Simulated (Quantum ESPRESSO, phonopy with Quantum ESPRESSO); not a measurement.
**LiBr (Fm-3m): phonons against volume**

Which modes of LiBr drive its thermal expansion?

Measurements to reproduce:
- volume expansion coefficient 149.4 1e-6/K and heat capacity C_P per formula unit 48.9 J/mol/K near room temperature (given in “High-Throughput Prediction of Finite-Temperature Properties using the Quasi-Harmonic Approximation”, 2016, arXiv:1603.06924)
- volume expansion coefficient 146.7 1e-6/K near room temperature (given in “Descriptors for thermal expansion in solids”, 2017, arXiv:1701.03966)

Main program and level: Quantum ESPRESSO 7.5; DFT PBE+D3(BJ), scalar-relativistic, plane waves, GBRV ultrasoft pseudopotentials.

This is a report of a sequence of runs, with most program output left out.

### 1. The starting structure

The structure is cubic, space group Fm-3m (No. 225). Conventional cell: a = 5.501 Å, b = 5.501 Å, c = 5.501 Å, α = 90.00°, β = 90.00°, γ = 90.00°. Nearest to Li lie 6 Br at 2.75 Å. Nearest to Br lie 6 Li at 2.75 Å. Farther neighbours and most contacts between anions are not listed.

### 2. Probe on a coarse mesh

A cheap single point shows whether the cell is a metal or an insulator and how far it is from rest; that sets the k-mesh and the occupations of what follows.

probe.in reads:

```
 &control
    calculation='scf',
    prefix='x',
    outdir='./tmp',
    pseudo_dir='./pseudo',
    tprnfor=.true.,
    tstress=.true.,
    verbosity='high',
 /
 &system
    ibrav=0,
    nat=2,
    ntyp=2,
    ecutwfc=45.0,
    ecutrho=270.0,
    occupations='smearing',
    smearing='gaussian',
    degauss=0.01,
    vdw_corr='grimme-d3',
    dftd3_version=4,
    dftd3_threebody=.false.,
 /
 &electrons
    conv_thr=1.0d-07,
    mixing_beta=0.7,
    electron_maxstep=100,
 /
ATOMIC_SPECIES
 Li      6.9400  Li.upf
 Br     79.9040  Br.upf
CELL_PARAMETERS angstrom
     0.000000000    2.750650000    2.750650000
     2.750650000    0.000000000    2.750650000
     2.750650000    2.750650000    0.000000000
ATOMIC_POSITIONS crystal
 Li     0.000000000   0.000000000   0.000000000
 Br     0.500000000   0.500000000   0.500000000
K_POINTS automatic
 6 6 6 0 0 0
```

Launch:

```
$ OMP_NUM_THREADS=1 mpirun -n 4 pw.x -nk 4 -in probe.in > probe.out
```

Run time: 3.1 s. Hardware: 4 MPI ranks of Intel Xeon Platinum 8488C (Sapphire Rapids), shared host.

This step gave:

```
volume per atom   : 20.81 Å³
pressure          : -1.764 GPa
gap on the k-mesh : 4.937 eV
```

The start is under -1.8 GPa at this level and looks like an insulator or semiconductor on this mesh.

### 3. Finding the static equilibrium

The vibrations must be taken about the equilibrium of this functional, not about the starting cell, so the structure is relaxed.

relax.in reads:

```
 &control
    calculation='vc-relax',
    prefix='x',
    outdir='./tmp',
    pseudo_dir='./pseudo',
    tprnfor=.true.,
    tstress=.true.,
    forc_conv_thr=2.0d-05,
    etot_conv_thr=1.0d-07,
    nstep=40,
 /
 &system
    ibrav=0,
    nat=2,
    ntyp=2,
    ecutwfc=45.0,
    ecutrho=270.0,
    occupations='fixed',
    nbnd=7,
    vdw_corr='grimme-d3',
    dftd3_version=4,
    dftd3_threebody=.false.,
 /
 &electrons
    conv_thr=1.0d-11,
    mixing_beta=0.7,
    electron_maxstep=100,
 /
 &ions
 /
 &cell
    press_conv_thr=0.1,
 /
ATOMIC_SPECIES
 Li      6.9400  Li.upf
 Br     79.9040  Br.upf
CELL_PARAMETERS angstrom
     0.000000000    2.750650000    2.750650000
     2.750650000    0.000000000    2.750650000
     2.750650000    2.750650000    0.000000000
ATOMIC_POSITIONS crystal
 Li     0.000000000   0.000000000   0.000000000
 Br     0.500000000   0.500000000   0.500000000
K_POINTS automatic
 8 8 8 0 0 0
```

Launch:

```
$ OMP_NUM_THREADS=1 mpirun -n 4 pw.x -nk 4 -in relax.in > relax.out
```

Elapsed: 16 s, on 4 MPI ranks.

Relaxation path:

```
step  energy less that of the first step (eV)  largest force (eV/Å)  volume (Å³)
   1                                   0.0000                0.0000        41.62
   2                                  -0.0041                0.0000        41.24
   3                                  -0.0091                0.0000        40.67
   4                                  -0.0143                0.0000        39.83
   5                                  -0.0163                0.0000        38.83
   6                                  -0.0163                0.0000        38.91
   7                                  -0.0163                0.0000        38.91
   8                                  -0.0161                0.0000        38.91
```

```
conventional cell, symmetrised  before  after  change
                         a (Å)   5.501  5.379  -2.2 %
                         b (Å)   5.501  5.379  -2.2 %
                         c (Å)   5.501  5.379  -2.2 %
              volume (Å³/atom)   20.81  19.45  -6.5 %
```

The relaxed structure:

```xyz
2
Lattice="0.0000 2.6894 2.6894 2.6894 0.0000 2.6894 2.6894 2.6894 0.0000" Properties=species:S:1:pos:R:3 pbc="T T T"
Li    0.0000    0.0000    0.0000
Br    2.6894    2.6894    2.6894
```

Numbers from this step:

```
volume per atom   : 19.45 Å³
pressure          : -0.005 GPa
gap on the k-mesh : 5.247 eV
```

After the last step pw.x solved the final cell once more on a basis chosen for it, which moves the energy without moving the atoms.

### 4. Self-consistent run

A tight ground state at this cell gives the energy and pressure of this member.

scf.in reads:

```
 &control
    calculation='scf',
    prefix='x',
    outdir='./tmp',
    pseudo_dir='./pseudo',
    tprnfor=.true.,
    tstress=.true.,
 /
 &system
    ibrav=0,
    nat=2,
    ntyp=2,
    ecutwfc=45.0,
    ecutrho=270.0,
    occupations='fixed',
    nbnd=7,
    vdw_corr='grimme-d3',
    dftd3_version=4,
    dftd3_threebody=.false.,
 /
 &electrons
    conv_thr=1.0d-12,
    mixing_beta=0.7,
    electron_maxstep=100,
 /
ATOMIC_SPECIES
 Li      6.9400  Li.upf
 Br     79.9040  Br.upf
CELL_PARAMETERS angstrom
     0.000000000    2.689435046    2.689435046
     2.689435046    0.000000000    2.689435046
     2.689435046    2.689435046    0.000000000
ATOMIC_POSITIONS crystal
 Li     0.000000000   0.000000000   0.000000000
 Br     0.500000000   0.500000000   0.500000000
K_POINTS automatic
 8 8 8 0 0 0
```

Launch:

```
$ OMP_NUM_THREADS=1 mpirun -n 4 pw.x -nk 4 -in scf.in > scf.out
```

The job ended after 3.5 s (4 MPI ranks; 13 s of CPU time).

On a basis chosen for the relaxed cell the pressure is -0.005 GPa, small enough for phonons.

### 5. Ph1.000 field d3hess

d3hess.in reads:

```
 &input
    prefix='x',
    outdir='./tmp',
    step=0.001,
 /
```

Launch:

```
$ d3hess.x -in d3hess.in > d3hess.out
```

Elapsed: 2.1 s, on 1 thread.

### 6. Born charges and dielectric tensor

In a polar crystal the Born charges and ε∞ give the long-range dipole term that a finite supercell misses.

ph.in reads:

```
phonons
 &inputph
    prefix='x',
    outdir='./tmp',
    fildyn='x.dyn',
    tr2_ph=1.0d-18,
    epsil=.true.,
 /
0.000000000 0.000000000 0.000000000
```

scf.in is that of step 4.

Launch:

```
$ OMP_NUM_THREADS=1 mpirun -n 4 ph.x -nk 4 -in ph.in > ph.out
```

The job ended after 33 s (4 MPI ranks).

Numbers from this step:

- Γ frequencies: -0.89, -0.89, -0.89, 186.9, 186.9, 186.9 cm⁻¹ (negative: imaginary)
- Γ symmetry: T_1u G_15 G_4- I, T_1u G_15 G_4- I, T_1u G_15 G_4- I, T_1u G_15 G_4- I, T_1u G_15 G_4- I, T_1u G_15 G_4- I

ε∞:

```
3.54 0.00 0.00
0.00 3.54 0.00
0.00 0.00 3.54
```

Born charge (rows field, columns displacement), before the sum rule (e), principal values of the symmetric part by kind of site:

```
atom  atoms with these values    low  middle   high   mean
 Li1                        1   1.22    1.22   1.22   1.22
 Br2                        1  -1.23   -1.23  -1.23  -1.23
```

In full for Li1:

```
1.22 0.00 0.00
0.00 1.22 0.00
0.00 0.00 1.22
```

The Born charges sum to zero within 0.0042 e; the rest is removed before use. Acoustic frequencies in this log differ from zero by the error of the sum rule, which ph.x does not impose.

### 7. Forces on a displaced cell

One atom (for the harmonic constants) or a pair of atoms (for the cubic ones) is moved by a few hundredths of an ångström; the forces on all atoms give a column of force constants. The threshold is tight because the forces are small.

System of this step: LiBr. The cell holds 54 atoms: 27 Li and 27 Br. Its edges and angles: a = 11.410 Å, b = 11.410 Å, c = 11.410 Å, α = 60.0°, β = 60.0°, γ = 60.0°. It derives from LiBr, repeated 3×3×3.

disp-00002.in reads:

```
 &control
    calculation='scf',
    prefix='x',
    outdir='./tmp',
    pseudo_dir='./pseudo',
    tprnfor=.true.,
    disk_io='none',
 /
 &system
    ibrav=0,
    nat=54,
    ntyp=2,
    ecutwfc=45.0,
    ecutrho=270.0,
    occupations='fixed',
    nbnd=137,
    vdw_corr='grimme-d3',
    dftd3_version=4,
    dftd3_threebody=.false.,
 /
 &electrons
    conv_thr=1.0d-11,
    mixing_beta=0.7,
    electron_maxstep=100,
 /
ATOMIC_SPECIES
 Li      6.9400  Li.upf
 Br     79.9040  Br.upf
CELL_PARAMETERS angstrom
     0.000000000    8.068305138    8.068305138
     8.068305138    0.000000000    8.068305138
     8.068305138    8.068305138    0.000000000
ATOMIC_POSITIONS crystal
 Li     0.000000000   0.000000000   0.000000000
 Li     0.333333333   0.000000000   0.000000000
 Li     0.666666667   0.000000000   0.000000000
 Li     0.000000000   0.333333333   0.000000000
 Li     0.333333333   0.333333333   0.000000000
 Li     0.666666667   0.333333333   0.000000000
 Li     0.000000000   0.666666667   0.000000000
 Li     0.333333333   0.666666667   0.000000000
[... 42 atom lines left out ...]
 Br     0.833333333   0.500000000   0.833333333
 Br     0.166666667   0.833333333   0.833333333
 Br     0.500000000   0.833333333   0.833333333
 Br     0.833333333   0.833333333   0.833333333
K_POINTS automatic
 2 2 2 0 0 0
```

Launch:

```
$ OMP_NUM_THREADS=1 mpirun -n 2 pw.x -nk 2 -in disp-00002.in > disp-00002.out
```

The job ended after 22 min (2 MPI ranks).

At this level the gap is 5.25 eV on the k-mesh of the self-consistent run, which can miss the band edges.

### 8. A displaced supercell

disp-00001.in, as its differences from disp-00002.in of step 7:

```diff
@@ -33,3 +33,3 @@
 ATOMIC_POSITIONS crystal
- Li     0.000000000   0.000000000   0.000000000
+ Li     0.001752801   0.000000000   0.000000000
  Li     0.333333333   0.000000000   0.000000000
@@ -60,3 +60,3 @@
  Li     0.666666667   0.666666667   0.666666667
- Br     0.168419468   0.166666667   0.166666667
+ Br     0.166666667   0.166666667   0.166666667
  Br     0.500000000   0.166666667   0.166666667
```

Launch:

```
$ OMP_NUM_THREADS=1 mpirun -n 2 pw.x -nk 2 -in disp-00001.in > disp-00001.out
```

The job ended after 22 min (2 MPI ranks).

### 9. Phonons, V/V0 1

This step: DFT PBE+D3(BJ), scalar-relativistic, plane waves, GBRV ultrasoft pseudopotentials (phonopy with Quantum ESPRESSO 4.10.0 / 7.5).

Wall time 22 min (4 threads); 88 min of CPU time.

Numbers from this step:

- point group: m-3m
- highest frequency: 370.8 cm⁻¹
- Debye temperature from the second moment: 340 K
- lowest frequency on the path: 0 cm⁻¹
- zero-point energy: 0.06067 eV/cell
- Γ frequencies: 0, 0, 0, 186.9, 186.9, 186.9 cm⁻¹ (negative: imaginary)

Phonopy, LO-TO term from ph.x's tensors. Phonon branches along the path, in cm⁻¹:

```
    point  branch 1  branch 2  branch 3  branch 4  branch 5  branch 6
        Γ         0         0         0       187       187       344
  halfway        59        59       105       202       202       299
        X        84        84       113       180       184       184
  halfway        86        94       114       186       189       202
        U        86       111       113       199       201       245
jump to K        86       111       113       199       201       245
  halfway        63        68       107       188       216       340
        Γ         0         0         0       187       187       344
  halfway        54        54        96       194       194       357
        L        76        76       136       214       214       371
  halfway        83        96       127       208       209       311
        W       100       107       107       203       203       240
  halfway        92        94       114       191       194       213
        X        84        84       113       180       184       184
```

Harmonic. Thermo, by row:

```
T (K)  F_vib (meV/atom)  S (J/mol-atom/K)  C_V (J/mol-atom/K)
    0             30.33                 0                   0
   50             29.67             4.237               8.181
  100             25.28             12.66               16.15
  150             16.75             20.03               19.98
  200              4.76             26.06               21.85
  250            -10.08             31.05               22.86
  300            -27.29             35.28               23.45
  350            -46.54             38.92               23.83
  400            -67.55             42.12               24.08
  450            -90.13             44.97               24.25
  500            -114.1             47.53               24.38
  550            -139.3             49.86               24.48
  600            -165.8             51.99               24.55
  650            -193.2             53.96               24.61
  700            -221.7             55.78               24.65
  750              -251             57.48               24.69
  800            -281.2             59.08               24.72
  850            -312.2             60.58               24.74
  900              -344             61.99               24.76
  950            -376.5             63.33               24.78
 1000            -409.6             64.61                24.8
```

The modes has structure finer than the step of the table below, so its rows give means over 20 cm⁻¹, whole bins alone (the curve runs from -10 to 392 cm⁻¹). Peaks (cm⁻¹: height): Br 83.5: 0.0637, 121.4: 0.0539; Li 204.7: 0.0803, 343.7: 0.0146.

Phonopy on the run's constants, 19x19x19 mesh, Gaussian sigma 2.9 cm⁻¹. Table of modes by wavenumber; means over each step; values in 1/cm⁻¹/cell:

```
wavenumber (cm⁻¹)       Br       Li
                0   6.0e-5   2.9e-6
               20  0.00130   1.0e-4
               40  0.00533   3.4e-4
               60   0.0165   6.7e-4
               80   0.0519  0.00144
              100   0.0298  0.00103
              120   0.0362  0.00135
              140  0.00399   3.5e-5
              160        0        0
              180   7.5e-4  0.00936
              200  0.00287   0.0677
              220   7.3e-4   0.0222
              240   5.3e-5  0.00430
              260   3.9e-5  0.00539
              280   3.1e-5  0.00579
              300   4.7e-5  0.00681
              320   8.9e-5  0.00787
              340   2.9e-4   0.0106
              360   7.5e-5  0.00483
              380        0   1.4e-4
```

No LO-TO term. The modes at Γ (shares of kinetic energy by element, %):

```
mode  frequency (cm⁻¹)  symmetry  Li %  Br %
   1               0.0       T1u     8    92
   2               0.0       T1u     8    92
   3               0.0       T1u     8    92
   4             186.9       T1u    92     8
   5             186.9       T1u    92     8
   6             186.9       T1u    92     8
```

Displacements in mode 4 (186.9 cm⁻¹), the largest set to 1:
```
Li1  0.00  0.69  1.00
Br2  0.00 -0.06 -0.09
```

No mode is imaginary beyond numerical noise along the path.

The time given is that of the 2 pw.x runs on displaced cells behind this step, not all of which are shown.

### 10. Self-consistent run, V/V0 1.02

This step: DFT PBE+D3(BJ), scalar-relativistic, plane waves, GBRV ultrasoft pseudopotentials (Quantum ESPRESSO 7.5).

System of this step: LiBr. It takes space group Fm-3m (No. 225, cubic). Conventional cell: a = 5.414 Å, b = 5.414 Å, c = 5.414 Å, α = 90.00°, β = 90.00°, γ = 90.00°. Nearest to Li lie 6 Br at 2.71 Å. Nearest to Br lie 6 Li at 2.71 Å. Farther neighbours and most contacts between anions are not listed.

Changes to scf.in since step 6:

```diff
@@ -29,5 +29,5 @@
 CELL_PARAMETERS angstrom
-     0.000000000    2.689435046    2.689435046
-     2.689435046    0.000000000    2.689435046
-     2.689435046    2.689435046    0.000000000
+     0.000000000    2.707246393    2.707246393
+     2.707246393    0.000000000    2.707246393
+     2.707246393    2.707246393    0.000000000
 ATOMIC_POSITIONS crystal
```

Launch:

```
$ OMP_NUM_THREADS=1 mpirun -n 4 pw.x -nk 4 -in scf.in > scf.out
```

Wall time 3.4 s (4 MPI ranks).

At this level the gap is 5.15 eV on the k-mesh of the self-consistent run, which can miss the band edges.

### 11. Ph1.020 field d3hess

d3hess.in is that of step 5.

Launch:

```
$ d3hess.x -in d3hess.in > d3hess.out
```

Elapsed: 2 s, on 1 thread.

### 12. Zone-centre response

ph.in is that of step 6.

scf.in is that of step 10.

Launch:

```
$ OMP_NUM_THREADS=1 mpirun -n 4 ph.x -nk 4 -in ph.in > ph.out
```

It took 35 s on 4 MPI ranks; 2.3 min of CPU time.

ε∞:

```
3.51 0.00 0.00
0.00 3.51 0.00
0.00 0.00 3.51
```

The Born charges sum to zero within 0.0042 e; the rest is removed before use. Acoustic frequencies in this log differ from zero by the error of the sum rule, which ph.x does not impose.

### 13. A displaced supercell

System of this step: LiBr. The cell holds 54 atoms: 27 Li and 27 Br. Cell: a = 11.486 Å, b = 11.486 Å, c = 11.486 Å, α = 60.0°, β = 60.0°, γ = 60.0°. It derives from LiBr, repeated 3×3×3.

Changes to disp-00001.in since step 8:

```diff
@@ -29,7 +29,7 @@
 CELL_PARAMETERS angstrom
-     0.000000000    8.068305138    8.068305138
-     8.068305138    0.000000000    8.068305138
-     8.068305138    8.068305138    0.000000000
+     0.000000000    8.121739180    8.121739180
+     8.121739180    0.000000000    8.121739180
+     8.121739180    8.121739180    0.000000000
 ATOMIC_POSITIONS crystal
- Li     0.001752801   0.000000000   0.000000000
+ Li     0.001741269   0.000000000   0.000000000
  Li     0.333333333   0.000000000   0.000000000
```

Launch:

```
$ OMP_NUM_THREADS=1 mpirun -n 2 pw.x -nk 2 -in disp-00001.in > disp-00001.out
```

Wall time 22 min (2 MPI ranks).

### 14. Phonons, V/V0 1.02

This step: DFT PBE+D3(BJ), scalar-relativistic, plane waves, GBRV ultrasoft pseudopotentials (phonopy with Quantum ESPRESSO 4.10.0 / 7.5).

Run time: 22 min. Hardware: 4 threads.

No mode is imaginary beyond numerical noise along the path. The highest zone-centre mode (no LO–TO term) moved by -6.6 % for a volume change of +2.0 %.

The time given is that of the 2 pw.x runs on displaced cells behind this step, not all of which are shown.

### 15. Ground state at this cell, V/V0 0.98

This step: DFT PBE+D3(BJ), scalar-relativistic, plane waves, GBRV ultrasoft pseudopotentials (Quantum ESPRESSO 7.5).

System of this step: LiBr. Symmetry: Fm-3m, No. 225, cubic system. Conventional cell: a = 5.343 Å, b = 5.343 Å, c = 5.343 Å, α = 90.00°, β = 90.00°, γ = 90.00°. Nearest to Li lie 6 Br at 2.67 Å. Br has 6 Li at 2.67 Å nearest. Farther neighbours and most contacts between anions are not listed.

Changes to scf.in since step 12:

```diff
@@ -29,5 +29,5 @@
 CELL_PARAMETERS angstrom
-     0.000000000    2.707246393    2.707246393
-     2.707246393    0.000000000    2.707246393
-     2.707246393    2.707246393    0.000000000
+     0.000000000    2.671384602    2.671384602
+     2.671384602    0.000000000    2.671384602
+     2.671384602    2.671384602    0.000000000
 ATOMIC_POSITIONS crystal
```

Launch:

```
$ OMP_NUM_THREADS=1 mpirun -n 4 pw.x -nk 4 -in scf.in > scf.out
```

It took 3.3 s on 4 MPI ranks.

The run ends at a pressure of 0.65 GPa.

### 16. Ph0.980 field d3hess

d3hess.in is that of step 11.

Launch:

```
$ d3hess.x -in d3hess.in > d3hess.out
```

Wall time 2 s (1 thread).

### 17. Born charges and dielectric tensor

ph.in is that of step 12.

scf.in is that of step 15.

Launch:

```
$ OMP_NUM_THREADS=1 mpirun -n 4 ph.x -nk 4 -in ph.in > ph.out
```

The job ended after 28 s (4 MPI ranks).

ε∞:

```
3.58 0.00 0.00
0.00 3.58 0.00
0.00 0.00 3.58
```

The Born charges sum to zero within 0.0043 e; the rest is removed before use. Acoustic frequencies in this log differ from zero by the error of the sum rule, which ph.x does not impose.

### 18. A displaced supercell

System of this step: LiBr. The cell holds 54 atoms: 27 Li and 27 Br. Cell: a = 11.334 Å, b = 11.334 Å, c = 11.334 Å, α = 60.0°, β = 60.0°, γ = 60.0°. It derives from LiBr, repeated 3×3×3.

Changes to disp-00001.in since step 13:

```diff
@@ -29,7 +29,7 @@
 CELL_PARAMETERS angstrom
-     0.000000000    8.121739180    8.121739180
-     8.121739180    0.000000000    8.121739180
-     8.121739180    8.121739180    0.000000000
+     0.000000000    8.014153807    8.014153807
+     8.014153807    0.000000000    8.014153807
+     8.014153807    8.014153807    0.000000000
 ATOMIC_POSITIONS crystal
- Li     0.001741269   0.000000000   0.000000000
+ Li     0.001764645   0.000000000   0.000000000
  Li     0.333333333   0.000000000   0.000000000
```

Launch:

```
$ OMP_NUM_THREADS=1 mpirun -n 2 pw.x -nk 2 -in disp-00001.in > disp-00001.out
```

Wall time 20 min (2 MPI ranks).

(Continued in part 2 of 3.)

[Logs are printed without paths, hosts, clocks, repeated set-up lines and the standing remarks that a program may print on its own settings, such as how far it seeks lower states.]

[Hosts, paths, dates, database ids (printed as entryN), source tags and the programs' standing remarks are cut or masked in the printed files.]

[A step with changed settings may run another functional than the one named; its input shows which.]

[Pressures of single members of a volume series are the stress at the run's cutoff; with an incomplete basis they can lie off −dE/dV of the same runs, and they are not shown converged.]
